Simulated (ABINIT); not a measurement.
**Beyond one shot: BP (P6_3mc)**

Aim: iterate the self-energy on BP (P6_3mc) and follow the gap from cycle to cycle.

Calculated with ABINIT 10.8.3; LDA and many-body steps on it, plane waves.

### 1. Starting point

It takes space group P6_3mc (No. 186, hexagonal). Conventional cell: a = 3.188 Å, b = 3.188 Å, c = 5.290 Å, α = 90.00°, β = 90.00°, γ = 120.00°. B has 4 P at 1.96 to 1.98 Å nearest. Nearest to P lie 4 B at 1.96 to 1.98 Å. Farther neighbours are not listed.

The cell and positions are those that the Materials Project relaxed with its own functionals (PBE, PBE+U or r2SCAN), kept fixed. This is not the form that BP usually takes at ambient conditions.

### 2. Empty states on the mesh, 3×3×2 mesh, 55 bands

This step: ABINIT 10.8.3; DFT, LDA, plane waves, norm-conserving pseudopotentials.

The sums over transitions need many empty states on a uniform mesh; this step solves for them.

Contents of run.abi:

```
acell 3*1.0 Angstrom
rprim 
  3.188315636131 0.000000000018 0.000000000000
  -1.594157818081 2.761162336164 0.000000000000
  0.000000000000 0.000000000000 5.290073530000
ntypat 2
znucl 5 15
natom 4
typat 1 1 2 2
xred 
  0.666666666667 0.333333333333 0.500407340000
  0.333333333333 0.666666666667 0.000407340000
  0.666666666667 0.333333333333 0.874592660000
  0.333333333333 0.666666666667 0.374592660000
pp_dirpath "pseudos"
pseudos "B.upf, P.upf"
ecut 34
ngkpt 3 3 2
nshiftk 1
shiftk 0 0 0
kptopt 1
chksymbreak 0
iscf -2
irdden 1
istwfk *1
nband 55
nbdbuf 4
tolwfr 1e-09
nstep 60
prtvol 0
indata_prefix "in"
outdata_prefix "out"
tmpdata_prefix "tmp"
```

Run with:

```sh
OMP_NUM_THREADS=1 mpirun -n 4 abinit run.abi > log
```

Numbers of over 12 decimals in the logs are rounded to 6 here.

The program printed:

```text
.Version 10.8.3 of ABINIT. v10.8.2 released Aug 2026.

 Symmetries : space group P6_3 m c (#186); Bravais hP (primitive hexag.)
[... echo of the input left out ...]
== DATASET  1 ==================================================================
-   mpi_nproc: 4, omp_nthreads: 1 (-1 if OMP is not activated)

--- !DatasetInfo
iteration_state: {dtset: 1, }
dimensions: {natom: 4, nkpt: 6, mband: 55, nsppol: 1, nspinor: 1, nspden: 1, mpw: 2994, }
cutoff_energies: {ecut:  34.0, pawecutdg:  -1.0, }
[...]
1.27100    1.28849    1.29975    1.43748    1.47428    1.49343    1.49343    1.51991
   1.53774    1.53774    1.65910    1.65910    1.72045    1.72045    1.83988    1.83988
   1.87549    1.87637    1.97467    1.99807    1.99807    2.07131    2.07202
 prteigrs : prtvol=0 or 1, do not print more k-points.

== END DATASET(S) ==============================================================
================================================================================

 -outvars: echo values of variables after computation  --------
            nband          55
             nkpt           6
          spgroup         186
 [... the other variables as echoed above ...]

 Calculation completed.
```

Wall time 6.3 s (4 MPI ranks of Arm Neoverse V2, shared host); peak memory 0.26 GiB.

This step gave:

```yaml
gap: 0.9249 eV
k_of_the_valence_top: 0, 0, 0
k_of_the_conduction_bottom: 0.3333, 0.3333, 0
least_direct_gap: 2.730 eV
k_points_computed: 6
lowest_point_of_the_top_converged_band_above_the_valence_top: 40.50 eV
```

On this mesh the gap is 0.925 eV.

The density comes from a self-consistent run that is not shown.

### 3. Screening, 3×3×2 mesh, 51 bands, screening to 106.1 eV

The RPA dielectric matrix is built and inverted for each q.

This step: RPA screening on LDA, plane waves, norm-conserving pseudopotentials.

Changes to run.abi since step 2:

```diff
@@ -22,10 +22,11 @@
 chksymbreak 0
-iscf -2
-irdden 1
 istwfk *1
-nband 55
-nbdbuf 4
-tolwfr 1e-09
-nstep 60
-prtvol 0
+occopt 1
+irdwfk 1
+optdriver 3
+nband 51
+ecuteps 3.9
+inclvkb 2
+awtr 1
+symchi 1
 indata_prefix "in"
```

The program printed:

```text
.Version 10.8.3 of ABINIT. v10.8.2 released Aug 2026.

 Symmetries : space group P6_3 m c (#186); Bravais hP (primitive hexag.)
[... echo of the input left out ...]
== DATASET  1 ==================================================================
-   mpi_nproc: 4, omp_nthreads: 1 (-1 if OMP is not activated)

--- !DatasetInfo
iteration_state: {dtset: 1, }
dimensions: {natom: 4, nkpt: 6, mband: 51, nsppol: 1, nspinor: 1, nspden: 1, mpw: 2994, }
cutoff_energies: {ecut:  34.0, pawecutdg:  -1.0, }
electrons: {nelect:   1.60000000E+01, charge:   0.00000000E+00, occopt:   1.00000000E+00, tsmear:   1.00000000E-02, }

 SCREENING: Calculation of the susceptibility and dielectric matrices

 Based on a program developped by R.W. Godby, V. Olevano, G. Onida, and L. Reining.
 Incorporated in ABINIT by V. Olevano, G.-M. Rignanese, and M. Torrent.
.Using double precision arithmetic ; gwpc =  8

[... cell and pseudopotentials left out ...]
--------------------------------------------------------------------------------

 ==== K-mesh for the wavefunctions ====
 Number of points in the irreducible wedge :     6
[... list of points left out ...]
 Together with 12 symmetry operations and time-reversal symmetry
 yields    18 points in the full Brillouin Zone.

 ==== Q-mesh for the screening function ====
 Number of points in the irreducible wedge :     6
[... list of points left out ...]
 Together with 12 symmetry operations and time-reversal symmetry
 yields    18 points in the full Brillouin Zone.

 setmesh: FFT mesh size selected  =    20x   20x   36
          total number of points  =        14400

 vcoul_init : cutoff-mode = AUXILIARY_FUNCTION
 q-points for optical limit:   1
     1)      0.000010    0.000020    0.000030

- screening: taking advantage of time-reversal symmetry
- Maximum band index for partially occupied states nbvw = 8
- Remaining bands to be divided among processors   nbcw = 43
- Number of bands treated by each node ~10

 Number of electrons calculated from density =   16.0000; Expected =   16.0000
 average of density, n =  0.050911
 r_s =    1.6738
 omega_plasma =   21.7651 [eV]

 calculating chi0 at frequencies [eV] :
  1    0.000000E+00    0.000000E+00
  2    0.000000E+00    2.176506E+01

--------------------------------------------------------------------------------
  q-point number  1        q = ( 0.000000, 0.000000, 0.000000) [r.l.u.]
--------------------------------------------------------------------------------
[... chi0 elements left out ...]
 For q-point:  0.000010 0.000020 0.000030
  dielectric constant =  12.9267
  dielectric constant without local fields =  14.2847

  Average fulfillment of the sum rule on Im[epsilon] for q-point    1 :     65.94  [%]
[... wings left out ...]
  q-point number  2        q = ( 0.333333, 0.000000, 0.000000) [r.l.u.]
--------------------------------------------------------------------------------
[... chi0 elements left out ...]
  Average fulfillment of the sum rule on Im[epsilon] for q-point    2 :     74.13  [%]

 [... 4 further q-points ...]
```

Elapsed: 3.3 s, on 4 MPI ranks; peak memory 0.38 GiB; 13 s of CPU time.

Numbers from this step:

| Item | Value |
| --- | --- |
| ε∞ with local fields, on this mesh, along the program's q direction | 12.93 |
| the same without local fields | 14.28 |
| plasma frequency | 21.77 eV |
| plane waves in the screening matrix | 123 |

Local fields lower ε∞ by 10 %. On a Γ-centred mesh this coarse the value itself is usually too large, while a short band sum pulls it down.

### 4. G0W0

The self-energy is evaluated for the states that the input lists, and the levels follow from it, in one-shot runs by the linearised quasiparticle equation.

This step: G0W0 on LDA, plane waves, norm-conserving pseudopotentials.

Changes to run.abi since step 3:

```diff
@@ -25,8 +25,17 @@
 irdwfk 1
-optdriver 3
+optdriver 4
 nband 51
+gwcalctyp 0
+ecutsigx 34
+symsigma 1
+nkptgw 2
+kptgw 
+  0.0000000000 0.0000000000 0.0000000000
+  0.3333333333 0.3333333333 0.0000000000
+bdgw 
+  7 10
+  6 11
 ecuteps 3.9
-inclvkb 2
-awtr 1
-symchi 1
+irdscr 1
+ppmodel 1
 indata_prefix "in"
```

The program printed:

```text
.Version 10.8.3 of ABINIT. v10.8.2 released Aug 2026.

 Symmetries : space group P6_3 m c (#186); Bravais hP (primitive hexag.)
[... echo of the input left out ...]
== DATASET  1 ==================================================================
-   mpi_nproc: 4, omp_nthreads: 1 (-1 if OMP is not activated)

--- !DatasetInfo
iteration_state: {dtset: 1, }
dimensions: {natom: 4, nkpt: 6, mband: 51, nsppol: 1, nspinor: 1, nspden: 1, mpw: 2994, }
cutoff_energies: {ecut:  34.0, pawecutdg:  -1.0, }
electrons: {nelect:   1.60000000E+01, charge:   0.00000000E+00, occopt:   1.00000000E+00, tsmear:   1.00000000E-02, }

 SIGMA: Calculation of the GW corrections

 Based on a program developped by R.W. Godby, V. Olevano, G. Onida, and L. Reining.
 Incorporated in ABINIT by V. Olevano, G.-M. Rignanese, and M. Torrent.
.Using double precision arithmetic ; gwpc =  8

[... cell and pseudopotentials left out ...]
--------------------------------------------------------------------------------

 ==== K-mesh for the wavefunctions ====
 Number of points in the irreducible wedge :     6
[... list of points left out ...]
 Together with 12 symmetry operations and time-reversal symmetry
 yields    18 points in the full Brillouin Zone.

 ==== Q-mesh for screening function ====
 Number of points in the irreducible wedge :     6
[... list of points left out ...]
 Together with 12 symmetry operations and time-reversal symmetry
 yields    18 points in the full Brillouin Zone.

 vcoul_init : cutoff-mode = AUXILIARY_FUNCTION
 q-points for optical limit:   1
     1)      0.000010    0.000020    0.000030
 setmesh: FFT mesh size selected  =    27x   27x   54
          total number of points  =        39366

 Number of electrons calculated from density =   16.0000; Expected =   16.0000
 average of density, n =  0.050911
 r_s =    1.6738
 omega_plasma =   21.7651 [eV]

 === KS Band Gaps ===
  >>>> For spin  1
   Minimum direct gap =   2.7295 [eV], located at k-point      :   0.0000  0.0000  0.0000
   Fundamental gap    =   0.9250 [eV], Top of valence bands at :   0.0000  0.0000  0.0000
                                       Bottom of conduction at :   0.3333  0.3333  0.0000
 SIGMA fundamental parameters:
 PLASMON POLE MODEL  1
 number of plane-waves for SigmaX                 2973
 number of plane-waves for SigmaC and W            123
 number of plane-waves for wavefunctions          2973
 number of bands                                    51
 number of independent spin polarizations            1
 number of spinorial components                      1
 number of k-points in IBZ                           6
 number of q-points in IBZ                           6
 number of symmetry operations                      12
 number of k-points in BZ                           18
 number of q-points in BZ                           18
 number of frequencies for dSigma/dE                 9
 frequency step for dSigma/dE [eV]                0.25
 number of omega for Sigma on real axis              0
 max omega for Sigma on real axis  [eV]           0.00
 zcut for avoiding poles [eV]                     0.10

 EPSILON^-1 parameters (SCR file):
 dimension of the eps^-1 matrix on file            123
 dimension of the eps^-1 matrix used               123
 number of plane-waves for wavefunctions          2973
 number of bands                                    51
 number of q-points in IBZ                           6
 number of frequencies                               2
 number of real frequencies                          1
 number of imag frequencies                          1

 matrix elements of self-energy operator (all in [eV])

 Perturbative Calculation

--- !SelfEnergy_ee
iteration_state: {dtset: 1, }
kpoint     : [   0.000,    0.000,    0.000, ]
spin       : 1
KS_gap     :    2.730
QP_gap     :    3.542
Delta_QP_KS:    0.812
data: !SigmaeeData |
     Band     E0 <VxcDFT>   SigX SigC(E0)      Z dSigC/dE  Sig(E)    E-E0       E
        7   7.603 -13.385 -15.355   1.999   0.797  -0.254 -13.362   0.023   7.626
        8   7.603 -13.385 -15.355   1.999   0.797  -0.254 -13.362   0.023   7.626
        9  10.332 -11.841  -6.800  -3.998   0.801  -0.248 -11.006   0.835  11.167
       10  10.332 -11.841  -6.800  -3.998   0.801  -0.248 -11.006   0.835  11.167

--- !SelfEnergy_ee
iteration_state: {dtset: 1, }
kpoint     : [   0.333,    0.333,    0.000, ]
spin       : 1
KS_gap     :    5.738
QP_gap     :    6.636
Delta_QP_KS:    0.898
data: !SigmaeeData |
     Band     E0 <VxcDFT>   SigX SigC(E0)      Z dSigC/dE  Sig(E)    E-E0       E
        6   2.580 -12.132 -15.354   3.019   0.775  -0.291 -12.289  -0.157   2.423
        7   2.580 -12.132 -15.354   3.019   0.775  -0.291 -12.289  -0.157   2.423
        8   2.790 -12.129 -15.324   2.955   0.778  -0.285 -12.316  -0.187   2.603
        9   8.528 -10.277  -5.701  -3.707   0.818  -0.222  -9.567   0.711   9.238
       10  14.875 -12.471  -5.829  -5.259   0.776  -0.288 -11.397   1.074  15.949
       11  14.875 -12.471  -5.829  -5.259   0.776  -0.288 -11.397   1.074  15.949

== END DATASET(S) ==============================================================
================================================================================

 -outvars: echo values of variables after computation  --------
           etotal      0.0000000000E+00
            nband          51
             nkpt           6
          spgroup         186
 [... the other variables as echoed above ...]

 Calculation completed.
```

Run time: 2.6 s. Hardware: 4 MPI ranks; peak memory 0.1 GiB; 9.9 s of CPU time.

This step gave:

- G0W0 gap on the points computed: 1.612 eV
- starting gap on the mesh: 0.9249 eV
- k of the valence top: 0, 0, 0
- k of the conduction bottom: 0.3333, 0.3333, 0
- Z at the valence top: 0.797
- Z at the conduction bottom: 0.818
- least direct G0W0 gap on the computed points: 3.541 eV

The gap on the mesh goes from 0.92 eV to 1.61 eV, a correction of +0.69 eV.

### 5. evGW0, cycle 1

This step: evGW0 on LDA, plane waves, norm-conserving pseudopotentials.

Changes to run.abi since step 4:

```diff
@@ -27,12 +27,20 @@
 nband 51
-gwcalctyp 0
+gwcalctyp 10
 ecutsigx 34
 symsigma 1
-nkptgw 2
+nkptgw 6
 kptgw 
   0.0000000000 0.0000000000 0.0000000000
+  0.3333333333 0.0000000000 0.0000000000
   0.3333333333 0.3333333333 0.0000000000
+  0.0000000000 0.0000000000 0.5000000000
+  0.3333333333 0.0000000000 0.5000000000
+  0.3333333333 0.3333333333 0.5000000000
 bdgw 
-  7 10
-  6 11
+  1 14
+  1 14
+  1 14
+  1 14
+  1 14
+  1 14
 ecuteps 3.9
```

The program printed:

```text
.Version 10.8.3 of ABINIT. v10.8.2 released Aug 2026.

 Symmetries : space group P6_3 m c (#186); Bravais hP (primitive hexag.)
[... echo of the input left out ...]
== DATASET  1 ==================================================================
-   mpi_nproc: 4, omp_nthreads: 1 (-1 if OMP is not activated)

--- !DatasetInfo
iteration_state: {dtset: 1, }
dimensions: {natom: 4, nkpt: 6, mband: 51, nsppol: 1, nspinor: 1, nspden: 1, mpw: 2994, }
cutoff_energies: {ecut:  34.0, pawecutdg:  -1.0, }
electrons: {nelect:   1.60000000E+01, charge:   0.00000000E+00, occopt:   1.00000000E+00, tsmear:   1.00000000E-02, }

 SIGMA: Calculation of the GW corrections

 Based on a program developped by R.W. Godby, V. Olevano, G. Onida, and L. Reining.
 Incorporated in ABINIT by V. Olevano, G.-M. Rignanese, and M. Torrent.
.Using double precision arithmetic ; gwpc =  8

[... cell and pseudopotentials left out ...]
--------------------------------------------------------------------------------

 ==== K-mesh for the wavefunctions ====
 Number of points in the irreducible wedge :     6
[... list of points left out ...]
 Together with 12 symmetry operations and time-reversal symmetry
 yields    18 points in the full Brillouin Zone.

 ==== Q-mesh for screening function ====
 Number of points in the irreducible wedge :     6
[... list of points left out ...]
 Together with 12 symmetry operations and time-reversal symmetry
 yields    18 points in the full Brillouin Zone.

 vcoul_init : cutoff-mode = AUXILIARY_FUNCTION
 q-points for optical limit:   1
     1)      0.000010    0.000020    0.000030
 setmesh: FFT mesh size selected  =    27x   27x   54
          total number of points  =        39366

 Number of electrons calculated from density =   16.0000; Expected =   16.0000
[...]
data: !SigmaeeData |
     Band     E_DFT   <VxcDFT>   E(N-1)  <Hhartree>   SigX  SigC[E(N-1)]    Z     dSigC/dE  Sig[E(N)]  DeltaE  E(N)_pert E(N)_diago
[...]
--- !SelfEnergy_ee
iteration_state: {dtset: 1, }
kpoint     : [   0.333,    0.333,    0.500, ]
spin       : 1
KS_gap     :    5.978
QP_gap     :    6.883
Delta_QP_KS:    0.906
data: !SigmaeeData |
     Band     E_DFT   <VxcDFT>   E(N-1)  <Hhartree>   SigX  SigC[E(N-1)]    Z     dSigC/dE  Sig[E(N)]  DeltaE  E(N)_pert E(N)_diago
[...]
13    15.695   -12.293    15.695    27.988    -5.389    -5.602     0.769    -0.301   -11.292     1.002    16.696    16.998
       14    15.695   -12.293    15.695    27.988    -5.389    -5.602     0.769    -0.301   -11.292     1.002    16.696    16.998

 New Fermi energy :        3.128871E-01 Ha ,    8.514093E+00 eV
 New Exchange energy :    -4.939439E+00 Ha ,   -1.344090E+02 eV

 === QP Band Gaps ===
  >>>> For spin  1
   Minimum direct gap =   3.7431 [eV], located at k-point      :   0.0000  0.0000  0.0000
   Fundamental gap    =   1.7647 [eV], Top of valence bands at :   0.0000  0.0000  0.0000
                                       Bottom of conduction at :   0.3333  0.3333  0.0000

 writing QP data on file : out_QPS

 Convergence of QP corrections
 >>>>> For spin  1 <<<<<
.  kptgw no:  1; Maximum DeltaE = (   1.012  -0.000) for band index: 14
.  kptgw no:  2; Maximum DeltaE = (   0.950  -0.005) for band index: 14
.  kptgw no:  3; Maximum DeltaE = (   1.074   0.000) for band index: 11
.  kptgw no:  4; Maximum DeltaE = (   0.921  -0.000) for band index: 14
.  kptgw no:  5; Maximum DeltaE = (   1.011  -0.000) for band index: 13
.  kptgw no:  6; Maximum DeltaE = (   1.002  -0.000) for band index: 14

== END DATASET(S) ==============================================================
================================================================================

 -outvars: echo values of variables after computation  --------
           etotal      0.0000000000E+00
            nband          51
             nkpt           6
          spgroup         186
 [... the other variables as echoed above ...]

 Calculation completed.
```

Wall time 9.5 s (4 MPI ranks); peak memory 0.59 GiB.

Numbers from this step:

- quasiparticle gap on the mesh: 1.764 eV
- gap of the density functional on the mesh: 0.9249 eV
- k of the valence top: 0, 0, 0
- k of the conduction bottom: 0.3333, 0.3333, 0
- Z at the valence top: 0.797
- Z at the conduction bottom: 0.818
- least direct quasiparticle gap on the computed points: 3.743 eV

Against G0W0 in ABINIT (3×3×2 mesh, 51 bands, screening to 106.1 eV, Godby-Needs plasmon pole), the gap moves by +0.152 eV. This first cycle still uses the starting levels; it takes the full correction, at all points of the mesh, and its linearised value is 1.612 eV.

### 6. evGW0, cycle 2

The corrected levels of the last cycle go back in.

Changes to run.abi since step 5:

```diff
@@ -48,2 +48,3 @@
 ppmodel 1
+irdqps 1
 indata_prefix "in"
```

The program printed:

```text
.Version 10.8.3 of ABINIT. v10.8.2 released Aug 2026.

 Symmetries : space group P6_3 m c (#186); Bravais hP (primitive hexag.)
[... echo of the input left out ...]
== DATASET  1 ==================================================================
-   mpi_nproc: 4, omp_nthreads: 1 (-1 if OMP is not activated)

--- !DatasetInfo
iteration_state: {dtset: 1, }
dimensions: {natom: 4, nkpt: 6, mband: 51, nsppol: 1, nspinor: 1, nspden: 1, mpw: 2994, }
cutoff_energies: {ecut:  34.0, pawecutdg:  -1.0, }
[...]
.  kptgw no:  4; Maximum DeltaE = (  -0.094  -0.000) for band index: 12
.  kptgw no:  5; Maximum DeltaE = (  -0.124   0.000) for band index: 13
.  kptgw no:  6; Maximum DeltaE = (  -0.130  -0.002) for band index: 13

== END DATASET(S) ==============================================================
================================================================================

 -outvars: echo values of variables after computation  --------
           etotal      0.0000000000E+00
            nband          51
             nkpt           6
          spgroup         186
 [... the other variables as echoed above ...]

 Calculation completed.
```

It took 9.5 s on 4 MPI ranks; peak memory 0.59 GiB; 38 s of CPU time.

Numbers from this step:

```
quasiparticle gap on the mesh                         : 1.700 eV
gap of the density functional on the mesh             : 0.9249 eV
k of the valence top                                  : 0, 0, 0
k of the conduction bottom                            : 0.3333, 0.3333, 0
least direct quasiparticle gap on the computed points : 3.642 eV
```

Against the cycle before, the gap moves by −0.064 eV.

[end of part 1 of 2]

[Paths, hosts, dates, memory and timing lines, banners, echoed tables and standing remarks are left out of the program output.]

[Logs are printed without paths, hosts, clocks, repeated set-up lines and the standing remarks that a program may print on its own settings, such as how far it seeks lower states.]

[Runs of the session that timed out or met a known fault of the program may be left out.]

[Hosts, paths, dates, database ids (printed as entryN), source tags and the programs' standing remarks are cut or masked in the printed files.]

[G0W0 gaps are taken among the corrected bands and points alone; a level outside them can change the order at an edge.]

[Where the unnamed code stands beside ABINIT at settings called matched, ABINIT's density can come from a denser mesh and the files from another edition; pairs whose starting gaps differed by over 0.03 eV were left out, so agreement reads better than it is.]
